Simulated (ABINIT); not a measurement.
**H (P4/mmm): phonons by linear response**

It takes space group P4/mmm (No. 123, tetragonal). The conventional cell has a = 2.429 Å, b = 2.429 Å, c = 0.999 Å, α = 90.00°, β = 90.00°, γ = 90.00°. H has 2 H at 1.00 Å nearest.

| Item | Value |
| --- | --- |
| method | DFT LDA, scalar-relativistic, plane waves, PseudoDojo norm-conserving pseudopotentials |
| program | ABINIT 10.8.3 |
| settings of one run | cutoff 31 Ha, 16×16×36 k-mesh, nonlocal form spherical harmonics, fermi-dirac occupations, smearing width 0.01 Ha, tolvrs 1.00e-10, 4×4×9 q-mesh |
| notes | The program’s warnings: ASR/=0 not allowed with q/=0 => ASR reset to 0 locally 
. These are harmonic frequencies: anharmonic shifts and widths and the lattice’s thermal expansion are left out. In a metal the frequencies hang on the k mesh and the smearing, most of all near Kohn anomalies. The q mesh stands for a supercell only 9.0 Å across, so branches between the solved wavevectors are rough. The structure comes from a database and need not be the phase that is stable at ambient conditions. |
| space group after relaxation | P4/mmm |
| volume per atom | 5.89 Å³ |
| q mesh | 4×4×9 |
| lowest mode on the q mesh (acoustic ones at the zone centre apart) | -1542 cm⁻¹ |
| imaginary modes on the q mesh | yes |

H (P4/mmm) is unstable: a mode solved on the 4×4×9 mesh is imaginary, 1542i cm⁻¹; its spectrum reaches 2459 cm⁻¹. The most unstable solved mode lies at q = (0, 0, 0.444), inside the zone; other wavevectors are about as unstable.

Wall times in the study that this comes from, which may hold more runs than are used here (ABINIT, LDA, H, 1 atom), on shared hosts:

| run | k-mesh | cutoff | q-mesh | hardware | runs | wall time |
| --- | --- | --- | --- | --- | --- | --- |
| single point | 6×6×18 | 31 Ha | – | 4 MPI ranks of Arm Neoverse V1 | 1 | 2.1 s |
| relax cell and atoms | 14×14×36 | 39 Ha | – | 4 MPI ranks of Arm Neoverse V1 | 1 | 66 s |
| single point | 16×16×36 | 31 Ha | – | 4 MPI ranks of Arm Neoverse V1 | 1 | 9.7 s |
| zone-centre linear response | 16×16×36 | 31 Ha | – | 4 MPI ranks of Arm Neoverse V1 | 1 | 14 s |
| zone-centre analysis | 16×16×36 | 31 Ha | – | 1 thread of Arm Neoverse V1 | 2 | 0.51 to 0.52 s each |
| phonons by linear response | 16×16×36 | 31 Ha | 4×4×9 | 4 MPI ranks of Arm Neoverse V1 | 1 | 53 min |
| phonon dispersion | 16×16×36 | 31 Ha | 4×4×9 | 1 thread of Arm Neoverse V1 | 1 | 0.59 s |
| phonon density of states | 16×16×36 | 31 Ha | 4×4×9 | 1 thread of Arm Neoverse V1 | 1 | 6.1 s |

Each time is that of one step. Some steps read the files of earlier runs, which need not all be listed here.

[Hosts, paths, dates, database ids (printed as entryN), source tags and the programs' standing remarks are cut or masked in the printed files.]
